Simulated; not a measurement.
# AlN (F-43m): V_Al-O_N, q = −1

Wanted: the geometry of V_Al-O_N at charge −1 in AlN (F-43m), and the states that it brings. We take a cell of 54 host atoms with 1 site emptied and O put on another atom's site.

Main program and level: unnamed code; plane-wave PAW DFT, r2SCAN; relaxation and single points of a defect supercell at fixed charge in a uniform background.

## 1. Starting point

The cell holds 53 atoms: 26 Al, 26 N and 1 O. Its edges and angles: a = 9.269 Å, b = 9.269 Å, c = 9.269 Å, α = 60.0°, β = 60.0°, γ = 60.0°. It derives from AlN (space group F-43m). Nearest the centre at fractional (0.375, 0.542, 0.708): O30 at 0.95 Å, Al29 at 2.38 Å, N34 at 2.38 Å, Al46 at 2.38 Å, Al25 at 2.38 Å, N18 at 2.38 Å, N35 at 2.38 Å, N28 at 3.23 Å. The cell carries charge −1.

Coordinates:

```xyz
53
Lattice="0.0000 6.5542 6.5542 6.5542 0.0000 6.5542 6.5542 6.5542 0.0000" Properties=species:S:1:pos:R:3 pbc="T T T"
Al    0.0000    0.0000    0.0000
N     1.0924    1.0924    1.0924
Al    2.1847    2.1847    0.0000
N     3.2771    3.2771    1.0924
Al    4.3695    4.3695    0.0000
N     5.4618    5.4618    1.0924
Al    2.1847    0.0000    2.1847
N     3.2771    1.0924    3.2771
Al    4.3695    2.1847    2.1847
N     5.4618    3.2771    3.2771
Al    6.5542    4.3695    2.1847
N     7.6466    5.4618    3.2771
Al    4.3695    0.0000    4.3695
N     5.4618    1.0924    5.4618
Al    6.5542    2.1847    4.3695
N     7.6466    3.2771    5.4618
Al    8.7389    4.3695    4.3695
N     9.8313    5.4618    5.4618
Al    0.0000    2.1847    2.1847
N     1.0924    3.2771    3.2771
Al    2.1847    4.3695    2.1847
N     3.2771    5.4618    3.2771
Al    4.3695    6.5542    2.1847
N     5.4618    7.6466    3.2771
Al    2.1847    2.1847    4.3695
N     3.2771    3.2771    5.4618
Al    4.3695    4.3695    4.3695
N     5.4618    5.4618    5.4618
Al    6.5542    6.5542    4.3695
O     7.6466    7.6466    5.4618
Al    4.3695    2.1847    6.5542
N     5.4618    3.2771    7.6466
Al    6.5542    4.3695    6.5542
N     7.6466    5.4618    7.6466
N     9.8313    7.6466    7.6466
Al    0.0000    4.3695    4.3695
N     1.0924    5.4618    5.4618
Al    2.1847    6.5542    4.3695
N     3.2771    7.6466    5.4618
Al    4.3695    8.7389    4.3695
N     5.4618    9.8313    5.4618
Al    2.1847    4.3695    6.5542
N     3.2771    5.4618    7.6466
Al    4.3695    6.5542    6.5542
N     5.4618    7.6466    7.6466
Al    6.5542    8.7389    6.5542
N     7.6466    9.8313    7.6466
Al    4.3695    4.3695    8.7389
N     5.4618    5.4618    9.8313
Al    6.5542    6.5542    8.7389
N     7.6466    7.6466    9.8313
Al    8.7389    8.7389    8.7389
N     9.8313    9.8313    9.8313
```

The host's dielectric constants go in as inputs: 4.64 for the electrons alone, 8.51 with the ions, computed on the host (DFPT, PBEsol, on the r2SCAN cell), and a cell off the functional's own equilibrium shifts the ionic part.

The cell's shortest repeat is 9.3 Å.

Spin is on, and the cell's moment is fixed at 1 μB.

## 2. Geometry, r2SCAN

Random displacements of about 0.05 Å break the site symmetry at the start, so that the relaxation can reach a distorted minimum if there is one. Forces are taken at one point at (¼, ¼, ¼). The cell holds 1 electron more than the neutral one, with a uniform background that keeps it neutral on the whole. The electron count is odd, so at least one spin is unpaired; this run locks the moment at 1 μB.

Input file qm1_M1.relax/input.yaml:

```yaml
crystal:
  lattice:
    - [0.0, 2.18472995, 2.18472995]
    - [2.18472995, 0.0, 2.18472995]
    - [2.18472995, 2.18472995, 0.0]
  atoms:
    - { symbol: Al, position: [0.0, 0.0, 0.0] }
    - { symbol: "N", position: [0.25, 0.25, 0.25] }
  supercell: [3, 3, 3]
  defects: [{ vacancy: 34 }, { substitution: { at: 29, symbol: O } }]
total_charge: -1
basis:
  ecutwfc: 500
  xc_grid: 2
hamiltonian:
  xc: r2scan
  pseudopotentials: { kind: paw, paw: { folder: soft_1 } }
kpoints:
  mp_grid: { grid: [1, 1, 1], shift: [0.25, 0.25, 0.25] }
magnetization:
  spin_polarized: true
  initial_magnetization: 1
  spin_locking: { lock_magnetization: hard }
scf:
  occupations: { method: fixed }
  max_iter: 80
output:
  forces: true
  charged_corrections:
    epsilon: 4.64
    static_epsilon: 8.51
    defect_position: [0.375, 0.541667, 0.708333]
relax:
  f_tol: 0.02
  max_steps: 80
  random_displacement: { amplitude: 0.05, seed: 5155 }
checkpoint:
  write: "../qm1_M1.relax.run"
  compress: false
  write_wavefunctions: true
  write_every: 100000
```

Command:

```bash
dft run input.yaml --threads 4 --pin off --max-ram 7536MiB --backend cpu --events-out ev --progress --plain --runs-dir out
```

Numbers of over 12 decimals in the logs are rounded to 6 here.

Output:

```text
[... repeated set-up lines and file paths are left out, and long positions are rounded to six places ...]
Warning: This run holds its total moment fixed (magnetization.spin_locking.lock_magnetization: hard) and mixes its density by anderson or broyden (scf.mixing.algorithm, typed or taken by auto). [...]
Engine: dft, aarch64-unknown-linux-gnu
Pseudopotentials: kind: paw
Pseudopotential: Al, paw, valence charge 3, recommended cutoff 500 eV (meta_gga), soft_1/Al.paw
Pseudopotential: N, paw, valence charge 5, recommended cutoff 500 eV (meta_gga), soft_1/N.paw
Pseudopotential: O, paw, valence charge 6, recommended cutoff 500 eV (meta_gga), soft_1/O.paw
Functional definition: r2SCAN
  parameter k0 = 0.174
  parameter k1 = 0.065
  parameter a1 = 4.9479
  exchange = r2scan_x(k0 = k0, k1 = k1, a1 = a1)
  correlation = r2scan_c
Crystal: 53 atoms, lattice volume = 563.102 Å³
Basis set: ecut = 500 eV, 14331 PW (Γ), exchange–correlation on 144×144×144 points (8 copies of the dense FFT grid, shifted against one another)
Bands: 161, of which v1, the nominal top of the filled ones, is band 108 counted from 1 (107 counted from 0)
Symmetry: 1 space group operations
k-points: 1
Non-local potential: Al, projectors of the file, l = 0: 2, l = 1: 2, l = 2: 1
Non-local potential: N, projectors of the file, l = 0: 2, l = 1: 2, l = 2: 1
Non-local potential: O, projectors of the file, l = 0: 2, l = 1: 2, l = 2: 1
PAW form: soft (Blöchl's): semilocal exchange-correlation on the pseudo side does not see the compensation charge
PAW frozen core: Al, regenerated for the run's functional (the file was generated under x = pbe(κ = 0.804, μ = 0.219515), c = pbe(β = 0.066725))
PAW frozen core: N, regenerated for the run's functional (the file was generated under x = pbe(κ = 0.804, μ = 0.219515), c = pbe(β = 0.066725))
PAW frozen core: O, regenerated for the run's functional (the file was generated under x = pbe(κ = 0.804, μ = 0.219515), c = pbe(β = 0.066725))
PAW one-centre angular grid: Al, 302 points (default); XC on 160 Gauss nodes
PAW one-centre angular grid: N, 302 points (default); XC on 160 Gauss nodes
PAW one-centre angular grid: O, 302 points (default); XC on 160 Gauss nodes
Initial density: superposition of atomic densities (chi_scale 0.1, normalization cell, long waves kept (reshape's long-wave potential 0.27 eV rms))
Starting moments: Σ|m| = 1 μB on 53 of 53 sites
Initial wavefunctions: pseudopotential atomic-orbital guess
Functional: x = r2scan, c = r2scan; τ floored in thin density (d = 2e-4 eV/Å³)
SCF iter   1: F=—  HF=-24717.787901 eV  |F-HF|=—  |Δ(HF+E_count)|=         —  Δρ=7.03e-2 (↑6.55e-2 ↓7.03e-2)  dr2=1.33e2  dr2_τ=3.61e0  dr2_m=6.20e-1  M=1.000 μB ∫|m|=1.019 μB  β_m=1.20  ethr=3.10e-3  ⟨swp⟩=5.0  Hψ=1060  notcnv=0  defer=98
preconditioner: auto → Resta (q_TF=auto, 2.324 Å⁻¹)  ε∞=3.3  [insulator: Δε(μ)=0.317 eV  Ē_g=15.079 eV  n_scr=112 (ndim 8)  ℏωp=22.9 eV  f_vac=0.000  ε∞_Penn≈3.3]
spin=Collinear: Resta preconditioning applied to the charge; magnetization (m = ρ↑ − ρ↓) channel mixes plain (no charge-response kernel on spin).
SCF iter   2: F=—  HF=-24693.711135 eV  |F-HF|=—  |Δ(HF+E_count)|=    2.41e1  Δρ=3.93e-2 (↑3.49e-2 ↓3.93e-2)  dr2=3.32e1  dr2_τ=4.23e-1  dr2_m=8.73e-1  M=1.000 μB ∫|m|=1.186 μB  β_m=1.20  ethr=3.10e-3  ⟨swp⟩=3.0  Hψ=567  notcnv=0  defer=102  κ⁻¹=1.0e0(r=1)
SCF iter   3: F=—  HF=-24690.766315 eV  |F-HF|=—  |Δ(HF+E_count)|=    2.94e0  Δρ=2.08e-2 (↑2.08e-2 ↓2.01e-2)  dr2=7.38e0  dr2_τ=8.80e-2  dr2_m=1.85e-1  M=1.000 μB ∫|m|=1.268 μB  β_m=1.20  ethr=3.10e-3  ⟨swp⟩=2.5  Hψ=507  notcnv=0  defer=100  κ⁻¹=1.8e-1(r=2)
SCF iter   4: F=—  HF=-24691.396323 eV  |F-HF|=—  |Δ(HF+E_count)|=   6.30e-1  Δρ=1.33e-2 (↑1.33e-2 ↓1.31e-2)  dr2=2.17e0  dr2_τ=3.15e-2  dr2_m=8.99e-3  M=1.000 μB ∫|m|=1.230 μB  β_m=1.20  ethr=3.10e-3  ⟨swp⟩=2.5  Hψ=559  notcnv=0  defer=101  κ⁻¹=1.6e-2(r=3)
SCF iter   5: F=—  HF=-24691.612746 eV  |F-HF|=—  |Δ(HF+E_count)|=   2.16e-1  Δρ=8.39e-3 (↑6.79e-3 ↓8.39e-3)  dr2=7.32e-1  dr2_τ=1.30e-2  dr2_m=3.63e-2  M=1.000 μB ∫|m|=1.206 μB  β_m=1.20  ethr=1.01e-3  ⟨swp⟩=2.0  Hψ=394  notcnv=0  defer=103  κ⁻¹=7.8e-3(r=4)
SCF iter   6: F=—  HF=-24691.688600 eV  |F-HF|=—  |Δ(HF+E_count)|=   7.59e-2  Δρ=8.51e-3 (↑4.20e-3 ↓8.51e-3)  dr2=9.03e-1  dr2_τ=7.45e-3  dr2_m=5.33e-2  M=1.000 μB ∫|m|=1.215 μB  β_m=1.20  ethr=3.40e-4  ⟨swp⟩=2.0  Hψ=509  notcnv=0  defer=103  κ⁻¹=1.1e-3(r=5)
SCF iter   7: F=—  HF=-24691.690957 eV  |F-HF|=—  |Δ(HF+E_count)|=   2.36e-3  Δρ=8.76e-3 (↑4.18e-3 ↓8.76e-3)  dr2=9.40e-1  dr2_τ=7.97e-3  dr2_m=5.93e-2  M=1.000 μB ∫|m|=1.217 μB  β_m=1.20  ethr=3.40e-4  ⟨swp⟩=1.0  Hψ=224  notcnv=0  defer=98  κ⁻¹=7.8e-6(r=6)
SCF iter   8: F=—  HF=-24691.679101 eV  |F-HF|=—  |Δ(HF+E_count)|=   1.19e-2  Δρ=8.97e-3 (↑2.30e-3 ↓8.97e-3)  dr2=7.28e-1  dr2_τ=1.39e-2  dr2_m=1.04e-1  M=1.000 μB ∫|m|=1.216 μB  β_m=1.20  ethr=3.40e-4  ⟨swp⟩=3.5  Hψ=402  notcnv=0  defer=103  κ⁻¹=1.9e-6(r=7)
SCF iter   9: F=—  HF=-24691.678331 eV  |F-HF|=—  |Δ(HF+E_count)|=   7.70e-4  Δρ=3.47e-3 (↑9.36e-4 ↓3.47e-3)  dr2=1.12e-1  dr2_τ=1.98e-3  dr2_m=1.56e-2  M=1.000 μB ∫|m|=1.199 μB  β_m=1.20  ethr=3.39e-4  ⟨swp⟩=2.0  Hψ=452  notcnv=0  defer=103  κ⁻¹=1.8e-6(r=8)
SCF iter  10: F=—  HF=-24691.680605 eV  |F-HF|=—  |Δ(HF+E_count)|=   2.27e-3  Δρ=7.01e-4 (↑5.60e-4 ↓7.01e-4)  dr2=5.20e-3  dr2_τ=8.67e-5  dr2_m=2.64e-4  M=1.000 μB ∫|m|=1.200 μB  β_m=1.20  ethr=5.20e-5  ⟨swp⟩=3.0  Hψ=454  notcnv=0  defer=103  κ⁻¹=5.9e-6(r=8)
SCF iter  11: F=—  HF=-24691.681080 eV  |F-HF|=—  |Δ(HF+E_count)|=   4.75e-4  Δρ=3.30e-4 (↑3.14e-4 ↓3.30e-4)  dr2=1.38e-3  dr2_τ=2.12e-5  dr2_m=1.84e-5  M=1.000 μB ∫|m|=1.199 μB  β_m=1.20  ethr=2.42e-6  ⟨swp⟩=2.0  Hψ=444  notcnv=0  defer=103  κ⁻¹=2.3e-5(r=8)
SCF iter  12: F=—  HF=-24691.681496 eV  |F-HF|=—  |Δ(HF+E_count)|=   4.16e-4  Δρ=2.49e-4 (↑9.46e-5 ↓2.49e-4)  dr2=6.11e-4  dr2_τ=9.95e-6  dr2_m=7.59e-5  M=1.000 μB ∫|m|=1.198 μB  β_m=1.20  ethr=6.41e-7  ⟨swp⟩=2.0  Hψ=394  notcnv=0  defer=103  κ⁻¹=1.7e-5(r=8)
SCF iter  13: F=—  HF=-24691.681534 eV  |F-HF|=—  |Δ(HF+E_count)|=   3.77e-5  Δρ=5.82e-5 (↑5.11e-5 ↓5.82e-5)  dr2=5.19e-5  dr2_τ=7.11e-7  dr2_m=2.04e-6  M=1.000 μB ∫|m|=1.198 μB  β_m=1.20  ethr=2.84e-7  ⟨swp⟩=2.5  Hψ=391  notcnv=0  defer=103  κ⁻¹=1.2e-5(r=8)
SCF iter  14: F=—  HF=-24691.681547 eV  |F-HF|=—  |Δ(HF+E_count)|=   1.29e-5  Δρ=3.65e-5 (↑3.10e-5 ↓3.65e-5)  dr2=1.98e-5  dr2_τ=2.61e-7  dr2_m=6.24e-7  M=1.000 μB ∫|m|=1.198 μB  β_m=1.20  ethr=2.41e-8  ⟨swp⟩=2.0  Hψ=391  notcnv=0  defer=103  κ⁻¹=1.9e-6(r=8)
[...]
SCF iter   2: F=—  HF=-24694.121790 eV  |F-HF|=—  |Δ(HF+E_count)|=   1.61e-5  Δρ=1.88e-4 (↑5.81e-5 ↓1.88e-4)  dr2=5.94e-4  dr2_τ=2.28e-6  dr2_m=2.56e-5  M=1.000 μB ∫|m|=1.185 μB  β_m=1.20  ethr=1.71e-7  ⟨swp⟩=2.0  Hψ=505  notcnv=0  defer=98  κ⁻¹=1.0e0(r=1)
SCF iter   3: F=—  HF=-24694.121823 eV  |F-HF|=—  |Δ(HF+E_count)|=   3.31e-5  Δρ=2.39e-4 (↑5.36e-5 ↓2.39e-4)  dr2=8.27e-4  dr2_τ=4.89e-6  dr2_m=4.99e-5  M=1.000 μB ∫|m|=1.185 μB  β_m=1.20  ethr=1.71e-7  ⟨swp⟩=1.5  Hψ=306  notcnv=0  defer=98  κ⁻¹=2.4e-1(r=2)
SCF iter   4: F=—  HF=-24694.121775 eV  |F-HF|=—  |Δ(HF+E_count)|=   4.87e-5  Δρ=1.21e-4 (↑2.96e-5 ↓1.21e-4)  dr2=1.33e-4  dr2_τ=2.71e-6  dr2_m=1.94e-5  M=1.000 μB ∫|m|=1.185 μB  β_m=1.20  ethr=1.71e-7  ⟨swp⟩=2.0  Hψ=409  notcnv=0  defer=98  κ⁻¹=5.7e-4(r=3)
SCF iter   5: F=—  HF=-24694.121762 eV  |F-HF|=—  |Δ(HF+E_count)|=   1.33e-5  Δρ=1.80e-5 (↑1.73e-5 ↓1.80e-5)  dr2=7.28e-6  dr2_τ=3.21e-8  dr2_m=2.56e-8  M=1.000 μB ∫|m|=1.185 μB  β_m=1.20  ethr=6.17e-8  ⟨swp⟩=2.0  Hψ=409  notcnv=0  defer=98  κ⁻¹=1.7e-4(r=4)
SCF iter   6: F=—  HF=-24694.121518 eV  |F-HF|=—  |Δ(HF+E_count)|=   2.43e-4  Δρ=5.55e-6 (↑5.43e-6 ↓5.55e-6)  dr2=5.26e-7  dr2_τ=5.26e-9  dr2_m=1.49e-8  M=1.000 μB ∫|m|=1.185 μB  β_m=1.20  ethr=3.39e-9  ⟨swp⟩=2.0  Hψ=427  notcnv=0  defer=98  κ⁻¹=3.5e-5(r=5)
SCF iter   7: F=—  HF=-24694.121518 eV  |F-HF|=—  |Δ(HF+E_count)|=   5.67e-8  Δρ=3.29e-6 (↑3.22e-6 ↓3.29e-6)  dr2=1.89e-7  dr2_τ=1.93e-9  dr2_m=4.80e-9  M=1.000 μB ∫|m|=1.185 μB  β_m=1.20  ethr=2.45e-10  ⟨swp⟩=2.5  Hψ=396  notcnv=0  defer=98  κ⁻¹=3.4e-5(r=6)
SCF iter   8: F=-24694.121518 eV  HF=-24694.121518 eV  |F-HF|=2.13e-9  |Δ(HF+E_count)|=   2.81e-8  Δρ=1.42e-6 (↑1.42e-6 ↓1.40e-6)  dr2=3.39e-8  dr2_τ=3.02e-10  dr2_m=1.60e-10  M=1.000 μB ∫|m|=1.185 μB  ethr=4.65e-11  ⟨swp⟩=4.0  Hψ=753  notcnv=0
SCF 6 converged in 8 iterations: F = -24694.121518 eV  dr2 = 3.39e-8
relax step   6: F+E_penalty+E_count = -24694.12151849 eV  Δ(F+E_penalty+E_count) = -1.217e-4 eV  max|allowed force component| = 1.275e-2 eV/Å  Δτ_max = 0.0011 Å  (8 SCF iters, accepted)
NSCF: frozen V_eff on 1 k-points
the band table was solved once a step of the walk had ended and its energy, with any forces and stress, was formed, with the checks that follow a solve (1922 applications of the Hamiltonian). They found nothing against the state; [...]
iter 1 solved again at ethr=1.57e-11 eV; its pass at ethr=3.10e-3 eV (dr2=3.38e-8 eV) is discarded
SCF iter   1: F=—  HF=-24694.121518 eV  |F-HF|=—  |Δ(HF+E_count)|=         —  Δρ=1.42e-6 (↑1.42e-6 ↓1.40e-6)  dr2=3.38e-8  dr2_τ=3.02e-10  dr2_m=1.60e-10  M=1.000 μB ∫|m|=1.185 μB  β_m=1.20  ethr=1.57e-11  ⟨swp⟩=1.0  Hψ=900  notcnv=0
SCF iter   2: F=-24694.121518 eV  HF=-24694.121518 eV  |F-HF|=3.83e-9  |Δ(HF+E_count)|=   3.41e-9  Δρ=1.05e-6 (↑1.01e-6 ↓1.05e-6)  dr2=1.76e-8  dr2_τ=1.44e-10  dr2_m=1.01e-10  M=1.000 μB ∫|m|=1.185 μB  ethr=1.57e-11  ⟨swp⟩=3.0  Hψ=547  notcnv=0
SCF 7 converged in 2 iterations: F = -24694.121518 eV  dr2 = 1.76e-8
NSCF: frozen V_eff on 1 k-points
the band table was solved once a step of the walk had ended and its energy, with any forces and stress, was formed, with the checks that follow a solve (1303 applications of the Hamiltonian). They found nothing against the state; [...]
SCF converged after 2 iterations
Stability not checked: this state was not tested for a lower state beside it, because the mixer in use, unlike msr1, does not test its closes by its own steps (another_mixer; see scf.mixing.algorithm and scf.lower_state_search)
Magnetization: 1.0000 μB (108.0000 up, 107.0000 down)
Absolute magnetization: 1.1876 μB (∫|ρ↑−ρ↓|, with the PAW one-centre terms)
Spin contamination: 0.0113 ħ² per cell (⟨S²⟩ above its minimum at these occupations)
Per-site moments (μB) at R_I (Å): [(1.3982941953467452e-5, 0.778177), (-3.197219765890478e-5, 0.779395), (1.5918151693064274e-5, 0.778217), [... 50 left out ...]
Free energy (F): -24694.121518 eV
Harris-Foulkes:  -24694.121518 eV  (|F-HF|=3.83e-9)
Internal energy: -24694.121518 eV  (E = F + TS)
E sigma→0 (E₀):  -24694.121518 eV
Fermi energy:    7.892832 (↑ 7.654149, ↓ 7.892832) eV
--- Per-component energies (eV) ---
  E_band       = 229.230990
  E_kinetic    = 4289.348628
  E_local      = -6042.161444  (includes V_loc(G=0)·N_el)
  E_nonlocal   = 1188.276991
  E_hartree    = 2243.472114
  E_xc         = -2581.479540
  E_vxc        = -3176.904970  (∫ρ·V_xc dr)
  E_paw        = -15896.678565  (= ΣΔE_a)
  E_vpaw       = -687.313564  (= ΣTr[D̂ρ^β])
  E_aug_tail   = 0.000061  (compensation charges beyond the density's cutoff)
  E_vtau       = 171.040672  (kinetic-family band-sum trace: ∫τ·v_τ [+ j·A + Jᵃ·Aᵃ] dr)
  E_ewald      = -7892.536327
  E_core_change = -2.363437  (= ΣΔE_core)
  E_smearing   = -0.000000  (= −TS)
  E_closure    = 0.000000  (closes the sum)
  E_deformation_potential = -16.736228  (in the stress; not in F)
  Σ components = -24694.121518   (vs F -24694.121518, Δ=0.00e0)
--- Forces (eV/Å), atoms counted from 1 ---
  atom   1  Al    -0.00288707    -0.00034407    -0.00051176
  atom   2  N      0.00058145     0.00064284    -0.00005163
  [... 10 atoms left out ...]
  atom  13  Al    -0.00965021    -0.00619514     0.00652457
  [... 4 atoms left out ...]
  atom  18  N     -0.00184347    -0.00031998     0.00100277
  [... 6 atoms left out ...]
  atom  25  Al    -0.00587588    -0.00496924     0.00697555
  [... 3 atoms left out ...]
  atom  29  Al    -0.00757793    -0.00793917    -0.00513357
  atom  30  O      0.01184474     0.00452941    -0.00292587
  atom  31  Al    -0.00247790    -0.00047227     0.00267964
  [... 2 atoms left out ...]
  atom  34  N     -0.00183726    -0.00038673     0.00063633
  atom  35  N     -0.00444369    -0.00418876    -0.00046145
  [... 10 atoms left out ...]
  atom  46  Al    -0.00485459     0.00494928     0.00262229
  [... 5 atoms left out ...]
  atom  52  Al     0.00510624     0.00493738     0.00140577
  [... 1 atom left out ...]
  max |Σ_I F_I| component: 4.76e-2 eV/Å
--- Charged-cell corrections in eV (Makov–Payne, q = -1.000 e, ε = 8.510) ---
  F (periodic)     = -24694.121518  (uncorrected; the corrections below are reported, never added to it)
  E_corr1          = +0.295917  (monopole, q²α_M/2εL)
  F Makov-Payne    = -24693.825602  (F + E_corr1; no measured alignment; for a localised charge, not one spread in a band: unchecked)
  no potential alignment in this run, which stands beside a crystal: run the host's input off dft write-host-input, and read the two finished runs by dft place-levels (neither reads a slab, a wire or a sheet, whose cell leaves a vacuum)
--- Band table (eV) ---
  k-point 0 ↑: bands = ["-12.6888", "-9.2417", "-8.5473", "-8.1950", [... 153 left out ...] "17.6463", "17.6913", "18.2172", "18.5422"]
  k-point 0 ↓: bands = ["-12.6879", "-9.2195", "-8.5210", "-8.1797", [... 153 left out ...] "17.6782", "17.7092", "18.2265", "18.5451"]
--- Relaxed structure (6 steps of the walk, 5 accepted, 0 SCFs on fresh bases) ---
  F+E_penalty+E_count = -24694.12151849 eV   max|allowed force component| = 1.275e-2 eV/Å
  atoms:
    - { symbol: Al, position: [0.002404, -0.000302, -0.001257] }
    - { symbol: N, position: [0.085195, 0.083989, 0.083031] }
    [... 10 atoms left out ...]
    - { symbol: Al, position: [0.004401, 0.667279, -0.000992] }
    [... 4 atoms left out ...]
    - { symbol: N, position: [0.056177, 0.760750, 0.758347] }
    [... 6 atoms left out ...]
    - { symbol: Al, position: [0.336006, 0.333369, -0.000641] }
    [... 3 atoms left out ...]
    - { symbol: Al, position: [0.335507, 0.332199, 0.666513] }
    - { symbol: O, position: [0.428898, 0.384372, 0.760450] }
    - { symbol: Al, position: [0.336970, 0.670046, -0.007522] }
    [... 2 atoms left out ...]
    - { symbol: N, position: [0.425512, 0.759744, 0.390733] }
    - { symbol: N, position: [0.424385, 0.757594, 0.756527] }
    [... 10 atoms left out ...]
    - { symbol: Al, position: [0.667551, 0.333908, 0.667093] }
    [... 5 atoms left out ...]
    - { symbol: Al, position: [0.660398, 0.670145, 0.668189] }
    [... 1 atom left out ...]
```

Run time: 2.3 min. Hardware: 4 threads of Arm Neoverse V1, shared host; peak memory 1.8 GiB; 8.8 min of CPU time.

Step by step:

```
step  energy less that of the first step (eV)  largest force component (eV/Å)
   1                                   0.0000                          2.5388
   2                                  -1.8662                          1.3922
   3                                  -2.3902                          0.6331
   4                                  -2.3399                          0.9839
   5                                  -2.4398                          0.0218
   6                                  -2.4400                          0.0127
```

Relaxation step 4 was tried and not accepted.

The atoms that moved most (Å, from the sites as typed, ahead of the random displacement, the mean shift of all atoms taken out):

```csv
atom,dx,dy,dz,length
O30,-0.144,0.142,-0.144,0.248
N18,0.124,-0.130,-0.120,0.217
N34,-0.107,-0.119,0.109,0.194
N35,0.091,0.086,0.087,0.153
Al52,0.032,-0.038,-0.031,0.059
Al31,-0.028,-0.033,0.033,0.054
Al23,-0.032,0.024,-0.030,0.050
Al50,0.030,0.003,-0.015,0.033
```

The largest force component ends at 0.0127 eV/Å, within the tolerance of 0.02 eV/Å. The energy fell by 2.44 eV, counted from the randomly displaced start.

Neighbours of the ideal centre at the end:

| atom | distance (Å) |
| --- | --- |
| O30 | 1.190 |
| Al25 | 2.377 |
| Al29 | 2.379 |
| Al46 | 2.384 |
| N35 | 2.536 |
| N34 | 2.567 |
| N18 | 2.577 |
| N12 | 3.196 |
| N8 | 3.203 |
| Al31 | 3.204 |
| Al52 | 3.206 |
| N28 | 3.206 |
| Al13 | 3.209 |
| Al50 | 3.213 |
| N45 | 3.222 |
| Al33 | 3.224 |

(Part 1 of 2 ends here.)

[Logs are printed without paths, hosts, clocks, repeated set-up lines and the standing remarks that a program may print on its own settings, such as how far it seeks lower states.]

[Hosts, paths, dates, database ids (printed as entryN), source tags and the programs' standing remarks are cut or masked in the printed files.]

[A defect's name tells the site on which it was built; relaxed atoms can leave that site.]

[For some hosts the program warned that the k-mesh of the response run may be too coarse for force constants and the static dielectric constant; such warnings are not shown here.]
